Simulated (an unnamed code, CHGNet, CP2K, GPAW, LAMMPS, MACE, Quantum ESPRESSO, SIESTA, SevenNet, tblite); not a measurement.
**Free surface of ionic liquid triethylsulfonium Cl- with Li salt at 450 K (71 atoms) in GPAW**

How do the settings of GPAW change the result for free surface of ionic liquid triethylsulfonium Cl- with Li salt at 450 K (71 atoms)? A plane-wave run serves as the yardstick.

Program: GPAW 26.7.0. Level of theory: the method is named at each step. Results are calculated unless marked as measured.

## 1. The starting structure

The cell holds 71 atoms: 18 C, 3 S, 45 H, 4 Cl and 1 Li. Cell: a = 8.913 Å, b = 8.913 Å, c = 21.571 Å, α = 90.0°, β = 90.0°, γ = 90.0°. 3 triethylsulfonium, 4 Cl-, 1 Li+ placed at random, at 1.11 g/cm³, as a film with 12 Å of vacuum; overlaps pushed apart, then 10 ps at 490 K with Joung-Cheatham ions (J. Phys. Chem. B 112, 9020 (2008)); MMFF94 bonds, angles, torsions, charges and radii (Halgren, J. Comput. Chem. 17, 490 (1996)) in harmonic and 12-6 forms; charges of ions scaled by 0.8. Snapshot after 30 ps at 450 K and fixed volume. Vacuum lies along c.

The yardstick, on the same geometry:

```
method                                           : Kohn-Sham DFT, PBE, SSSP efficiency 1.3.0 pseudopotentials, plane waves (Quantum ESPRESSO 7.5); sssp-pbe-1.3.0-efficiency, cutoffs 45/360 Ry, Γ point
r.m.s. force component                           : 1.027 eV/Å
longest force                                    : 4.29 eV/Å
gap (highest filled to lowest empty level) : 0.8247 eV
time                                             : 3.8 min on 2 MPI ranks of Arm Neoverse V2, shared host
CPU time                                         : 7.7 min
```

## 2. PBE, LCAO dzp, h 0.2 Å

Method: Kohn-Sham DFT, PBE, PAW, atomic orbitals (dzp).

run.py reads:

```python
import numpy as np
from ase.io import read
from gpaw import GPAW, FermiDirac

atoms = read("structure.xyz")
atoms.calc = GPAW(
    mode="lcao",
    basis="dzp",
    h=0.2,
    xc="PBE",
    kpts={"size": (1, 1, 1), "gamma": True},
    occupations=FermiDirac(0.05),
    maxiter=200,
    symmetry={"point_group": False},
    txt="gpaw.txt",
)
energy = atoms.get_potential_energy(force_consistent=True)
forces = atoms.get_forces()
print(f"energy {energy:.6f} eV")
print("forces (eV/A)")
for i, (a, f) in enumerate(zip(atoms, forces)):
    print(f"{i:4d} {a.symbol:2s} {f[0]:10.5f} {f[1]:10.5f} {f[2]:10.5f}")
print(f"Fermi level {atoms.calc.get_fermi_level():.4f} eV")
for k in range(len(atoms.calc.get_ibz_k_points())):
    for s in range(atoms.calc.get_number_of_spins()):
        e = atoms.calc.get_eigenvalues(kpt=k, spin=s)
        n = np.searchsorted(e, atoms.calc.get_fermi_level())
        print(f"k {k} spin {s} levels about the Fermi level:", np.round(e[max(n - 6, 0):n], 4).tolist(), "|", np.round(e[n:n + 6], 4).tolist())
```

structure.xyz reads:

```xyz
71
Lattice="8.91343 0.00000 0.00000 0.00000 8.91343 0.00000 0.00000 0.00000 21.57117" Properties=species:S:1:pos:R:3 pbc="T T T"
C 8.74434 6.80184 1.87669
C 0.53882 7.44049 3.07907
S 1.66628 6.20250 3.81292
C 3.02834 6.08966 2.63729
C 3.80015 7.30384 2.16273
C 2.49995 7.29832 4.93635
C 2.26027 6.95916 6.34732
H 0.37499 6.51420 0.96811
H 8.06318 7.47204 1.41615
H 8.11247 6.06488 2.28050
H 1.19378 8.26631 2.73177
H 8.77064 7.93866 3.69493
H 3.68267 5.35118 2.97596
H 2.60914 5.67580 1.71383
H 3.81317 7.44485 1.09668
H 3.44665 8.30063 2.59242
H 4.86379 7.07602 2.39418
H 2.22301 8.33103 4.76507
H 3.50039 7.23182 4.81620
H 2.68303 7.72429 6.98733
H 1.20233 6.75371 6.54556
H 2.77921 6.13101 6.61803
C 0.98066 2.59167 4.74005
C 8.57802 2.58195 5.38179
S 8.48755 1.76851 6.98518
C 6.83821 2.24012 7.43213
C 5.92155 1.28041 6.61070
C 0.47981 3.11061 7.78482
C 0.42223 2.73696 9.23872
H 1.39798 1.52304 4.67339
H 1.77921 2.99607 5.40487
H 1.02094 3.01532 3.70808
H 7.78766 2.13414 4.73315
H 8.46535 3.63347 5.47606
H 6.71573 2.00258 8.47014
H 6.58328 3.28727 7.31910
H 5.75540 1.75808 5.66114
H 6.26222 0.32276 6.43295
H 4.92841 1.25350 6.98453
H 0.04207 4.04991 7.46298
H 1.52518 3.06257 7.55120
H 8.34582 2.39067 9.50555
H 1.19725 2.01845 9.40201
H 0.79374 3.40796 10.00083
C 6.76164 5.73446 19.81981
C 7.38406 4.40716 20.13712
S 8.76894 4.16988 18.83206
C 0.39353 2.48872 19.37911
C 8.45492 1.45743 18.51669
C 1.07639 4.98947 19.80298
C 2.36598 5.04607 19.11939
H 6.26489 6.11426 20.74478
H 5.91237 5.55512 19.09351
H 7.49263 6.40359 19.29498
H 7.89257 4.57455 21.05346
H 6.59451 3.57491 20.20140
[... 11 atom lines left out ...]
Cl 6.82813 6.53417 8.68585
Cl 5.99321 4.05320 2.77621
Cl 2.54184 2.37177 0.90966
Li 5.02192 2.17488 1.58850
```

On the command line:

```sh
$ OMP_NUM_THREADS=1 python run.py > output.txt
```

Output:

```text
energy -336.572347 eV
forces (eV/A)
   0 C     0.94086    0.77774    0.46223
   1 C     2.02984   -0.66815   -3.78406
   2 S    -0.02814    0.49806   -0.17597
   3 C    -1.72788    1.40520   -2.45179
   4 C     0.29409    1.12155    1.77004
   5 C    -2.64499    0.49642    1.17639
   6 C    -2.26234    1.70525    0.17009
   7 H     1.02077   -0.61289    0.22325
   8 H    -1.47915    1.93115   -0.37170
   9 H    -1.32029   -2.26886    0.35896
  10 H     0.46484    0.11540   -0.12146
  11 H    -1.69713    0.38670    2.26847
  12 H     1.65463   -2.22676    1.40821
  13 H    -0.70228   -0.84738   -0.18988
  14 H    -0.36284    0.11226   -1.29502
  15 H     0.54338   -0.65757   -0.25051
  16 H     0.11009    0.52511    0.29421
  17 H    -0.48948    0.88219   -0.65686
  18 H     4.25987   -0.36834   -1.19272
  19 H    -0.00955    0.92852    0.68520
  20 H    -0.70654    0.30524    0.58511
  21 H     2.10106   -3.59882    1.00361
  22 C     3.09502   -2.81629   -0.31309
  23 C    -1.10931   -0.91349   -1.36758
[...]
63 H    -0.20766   -0.48036   -0.19676
  64 H    -0.59429   -0.69552   -0.00053
  65 H     0.29442    0.10334   -0.03889
  66 Cl    0.20673    0.19509    0.05606
  67 Cl    0.22292   -0.12527   -0.54012
  68 Cl   -0.08384   -0.26768   -0.07166
  69 Cl    0.08629    0.29839    0.12308
  70 Li   -0.24168    0.07860   -0.33925
Fermi level -0.4747 eV
k 0 spin 0 levels about the Fermi level: [-2.107, -1.9695, -1.7813, -0.817, -0.7131, -0.6721] | [-0.298, 0.039, 0.1554, 0.3634, 0.5621, 0.9105]
```

gpaw.txt:

```text
Input parameters:
  mode=LCAO(),
  basis={'default': 'dzp'},
  h=0.2,
  kpts=MonkhorstPack(size=(1, 1, 1), gamma=True),
  maxiter=200,
  occupations=Occupations(name='fermi-dirac', width=0.05, fixmagmom=False),
  symmetry=Symmetry(point_group=False),
  xc=XC(name='PBE')
Unit cell  # Å
| periodic |        x |        y |         z |   lengths |    angles |
|----------|----------|----------|-----------|-----------|-----------|
|      yes | 8.913430 | 0.000000 |  0.000000 |  8.913430 | 90.000000 |
|      yes | 0.000000 | 8.913430 |  0.000000 |  8.913430 | 90.000000 |
|      yes | 0.000000 | 0.000000 | 21.571170 | 21.571170 | 90.000000 |
Number of symmetries: 1
Symmetry operations  # r_c * U_cc + t_c -> r_c
|   | kind |            matrix            |
|---|------|------------------------------|
| 0 |  E   |  1, 0, 0,  0, 1, 0,  0, 0, 1 |
BZ-sampling:
  Number of BZ points: 1
  Number of IBZ points: 1
  Monkhorst-Pack size: [1, 1, 1]
  Monkhorst-Pack shift: [0, 0, 0]
[... lines left out ...]
  Fermi-Dirac:
[... lines left out ...]
    Stencil: 6*3+1=19 point O(h^6) finite-difference Laplacian
xc functional:
  name: PBE with 2 nearest neighbor stencil
interpolation: tri-quintic # 5. degree polynomial
convergence criteria:
- Maximum [total energy] change in last 3 cyles: 0.0005 eV / valence electron
- Maximum integral of absolute [dens]ity change: 0.0001 electrons / valence electron
- Maximum integral of absolute [eigenst]ate change: 4e-08 eV^2 / valence electron
maximum number of iterations: 200
SCF iterations
|iter     |      energy | eigst |  dens |
|---------|-------------|-------|-------|
|iter:   1| -358.821621 |      c|       |
|iter:   2| -354.407850 |      c| -0.70 |
|iter:   3| -336.822085 |      c| -0.74 |
|iter:   4| -338.106454 |      c| -1.33 |
[...]
|iter:   9| -336.661099 |      c| -2.56 |
|iter:  10| -336.640335c|      c| -2.73 |
|iter:  11| -336.621354c|      c| -2.81 |
|iter:  12| -336.543920 |      c| -2.87 |
|iter:  13| -336.622468c|      c| -2.40 |
[...]
|iter:  19| -336.575824c|      c| -2.89 |
|iter:  20| -336.559299c|      c| -3.07 |
|iter:  21| -336.558332c|      c| -4.32c|
Converged in 21 steps
Energy contributions relative to reference atoms: (reference = -102054.808475)
Energy contributions:
  Kinetic:         316.393900
  Coulomb:        -335.884587
  Zero:              2.146113
  External:          0.000000
  Xc:             -319.199743
  Entropy:          -0.028031
  Spinorbit:         0.000000
  ----------------------------
  Free energy:    -336.572347
  Extrapolated:   -336.558332
dipole moment: (37.081163, -19.525254, -40.743271)  # |e|*Ang
Fermi level: -0.475
Eigenvalues  # (at kpt = [0.000, 0.000, 0.000])
| band index |      eig [eV] | occ [0-2] |
|------------|---------------|-----------|
|          0 |       -21.365 |     2.000 |
|        ... |               |           |
|         74 |        -2.295 |     2.000 |
|         75 |        -2.184 |     2.000 |
[...]
|         89 |         1.990 |     0.000 |
|        ... |               |           |
|        102 |         3.892 |     0.000 |
Gap: 0.374 eV
Transition (v -> c):
  (s=0, k=0, n=81, [0.00, 0.00, 0.00]) -> (s=0, k=0, n=82, [0.00, 0.00, 0.00])
No difference between direct/indirect transitions
```

Banners, paths, timers and routine set-up lines are dropped from the logs unmarked, and long logs keep their key lines alone; longer cuts are marked.

Against the reference:

```yaml
r_m_s_force_component: 1.157 eV/Å
r_m_s_difference_of_force_components: 300.6 meV/Å
longest_difference_of_force_vectors: 807 meV/Å
force_difference_over_r_m_s_force: 29.28 %
slope_of_forces_against_the_reference_s: 1.092
correlation_of_force_components: 0.9691
spacing_of_highest_filled_and_lowest_empty_level: 0.3741 eV
gap_difference: -0.4506 eV
```

This run lies far from the reference in forces at the same functional. Basis and potentials both differ; the latter hold 164 valence electrons against the reference's 166.

Length of the force difference by element (eV/Å):

```
element  atoms   mean   most
      C     18   0.43   0.65
     Cl      4   0.13   0.25
      H     45   0.56   0.81
     Li      1  0.067  0.067
      S      3   0.38   0.47
```

Levels nearest the highest filled one (eV from it): -1.43, -1.30, -1.11, -0.14, -0.04, 0.00, 0.37, 0.71, 0.83, 1.04, 1.23, 1.58.

The surroundings of H19, which bears the longest force, nearest first, numbered as they follow in the input and with coordinates relative to it.

```
atom      x      y      z  distance (Å)  bonds     Fx     Fy  Fz (eV/Å)
 H19   0.00   0.00   0.00          0.00      1   4.26  -0.37      -1.19
  C6  -1.00   0.07   0.12          1.01      4  -2.64   0.50       1.18
 H18  -1.28   1.10  -0.05          1.69      1  -0.49   0.88      -0.66
  C7  -1.24  -0.27   1.53          1.99      4  -2.26   1.71       0.17
 H22  -0.72  -1.10   1.80          2.23      1   2.10  -3.60       1.00
  S3  -1.83  -1.03  -1.00          2.33      3  -0.03   0.50      -0.18
 H20  -0.82   0.49   2.17          2.37      1  -0.01   0.93       0.69
 H16  -0.05   1.07  -2.22          2.47      1   0.54  -0.66      -0.25
  C4  -0.47  -1.14  -2.18          2.50      4  -1.73   1.41      -2.45
```

Atoms are counted from 1 here, from 0 in the log.

Forces lie 29 % from the reference's.

## 3. LDA, LCAO dzp, h 0.2 Å

Method: Kohn-Sham DFT, LDA, PAW, atomic orbitals (dzp).

Edit run.py of step 2 so:

```diff
@@ -9,3 +9,3 @@
     h=0.2,
-    xc="PBE",
+    xc="LDA",
     kpts={"size": (1, 1, 1), "gamma": True},
```

structure.xyz is that of step 2.

Output:

```text
energy -356.325918 eV
forces (eV/A)
   0 C     1.37261    0.94101    0.93328
   1 C     2.09575   -1.26992   -3.89514
   2 S     0.20953    0.92503   -0.32917
   3 C    -1.88844    1.98854   -2.19395
   4 C    -0.07550    0.65960    2.00388
   5 C    -3.02662    0.03226    1.27934
   6 C    -2.19554    1.85112   -0.42634
   7 H     1.04892   -0.62866    0.10665
   8 H    -1.58045    1.98373   -0.44795
   9 H    -1.42887   -2.34134    0.42896
  10 H     0.59325    0.20087   -0.15359
  11 H    -1.74511    0.45933    2.30294
  12 H     1.80898   -2.37625    1.42637
  13 H    -0.74470   -0.89777   -0.30110
  14 H    -0.30579    0.17432   -1.39490
  15 H     0.46267   -0.54417   -0.20617
  16 H     0.22142    0.47515    0.28227
  17 H    -0.54938    1.01778   -0.70510
  18 H     4.37054   -0.38648   -1.23972
  19 H     0.02315    0.93988    0.69881
  20 H    -0.77701    0.27660    0.57159
  21 H     2.12881   -3.62364    1.00612
  22 C     2.50303   -2.74123    0.01568
  23 C    -0.68282   -1.18138   -1.07394
[...]
63 H    -0.16913   -0.47611   -0.14564
  64 H    -0.57728   -0.67000    0.00531
  65 H     0.26127    0.00409   -0.04093
  66 Cl    0.11080    0.14583    0.16705
  67 Cl    0.25866   -0.15639   -0.59618
  68 Cl   -0.14202   -0.23466   -0.11022
  69 Cl    0.10781    0.34808    0.11033
  70 Li   -0.23988    0.07717   -0.34891
Fermi level -0.6584 eV
k 0 spin 0 levels about the Fermi level: [-2.3305, -2.1893, -1.9954, -1.0054, -0.8951, -0.852] | [-0.4846, -0.1513, -0.0353, 0.1633, 0.3635, 0.7214]
```

gpaw.txt:

```text
Input parameters:
  mode=LCAO(),
  basis={'default': 'dzp'},
  h=0.2,
  kpts=MonkhorstPack(size=(1, 1, 1), gamma=True),
  maxiter=200,
  occupations=Occupations(name='fermi-dirac', width=0.05, fixmagmom=False),
  symmetry=Symmetry(point_group=False),
  xc=XC(name='LDA')
Unit cell  # Å
| periodic |        x |        y |         z |   lengths |    angles |
[... lines left out ...]
  Fermi-Dirac:
[... lines left out ...]
convergence criteria:
- Maximum [total energy] change in last 3 cyles: 0.0005 eV / valence electron
[... lines left out ...]
Converged in 18 steps
[... lines left out ...]
  Free energy:    -356.325918
  Extrapolated:   -356.311296
dipole moment: (37.073738, -19.474860, -40.713173)  # |e|*Ang
Fermi level: -0.658
Eigenvalues  # (at kpt = [0.000, 0.000, 0.000])
| band index |      eig [eV] | occ [0-2] |
|------------|---------------|-----------|
|          0 |       -21.366 |     2.000 |
|        ... |               |           |
|         74 |        -2.517 |     2.000 |
|         75 |        -2.407 |     2.000 |
[...]
|         89 |         1.697 |     0.000 |
|        ... |               |           |
|        102 |         3.628 |     0.000 |
Gap: 0.367 eV
Transition (v -> c):
  (s=0, k=0, n=81, [0.00, 0.00, 0.00]) -> (s=0, k=0, n=82, [0.00, 0.00, 0.00])
No difference between direct/indirect transitions
```

Numbers from this run, and their distance from the reference:

```
r.m.s. force component                           : 1.199 eV/Å
r.m.s. difference of force components            : 436.5 meV/Å
longest difference of force vectors              : 1239 meV/Å
force difference over r.m.s. force               : 42.52 %
slope of forces against the reference's          : 1.092
correlation of force components                  : 0.9347
gap (highest filled to lowest empty level) : 0.3674 eV
gap difference                                   : -0.4573 eV
```

Against the first run (29 %), the force difference from the reference is 43 %; the model has changed, so this is no error of the program alone.

(Continued in part 2 of 2.)

[Also dropped from logs without a mark: logging warnings of Python, and SIESTA's first energy breakdown and zero terms.]

[Logs are printed without paths, hosts, clocks, repeated set-up lines and the standing remarks that a program may print on its own settings, such as how far it seeks lower states.]

[Hosts, paths, dates, database ids (printed as entryN), source tags and the programs' standing remarks are cut or masked in the printed files.]

[The MMFF94 radii named for the starting cell were scaled by 0.96; in molecules described by MMFF94, hydrogen bound to N, O or S took a small fixed 12-6 site in their place.]
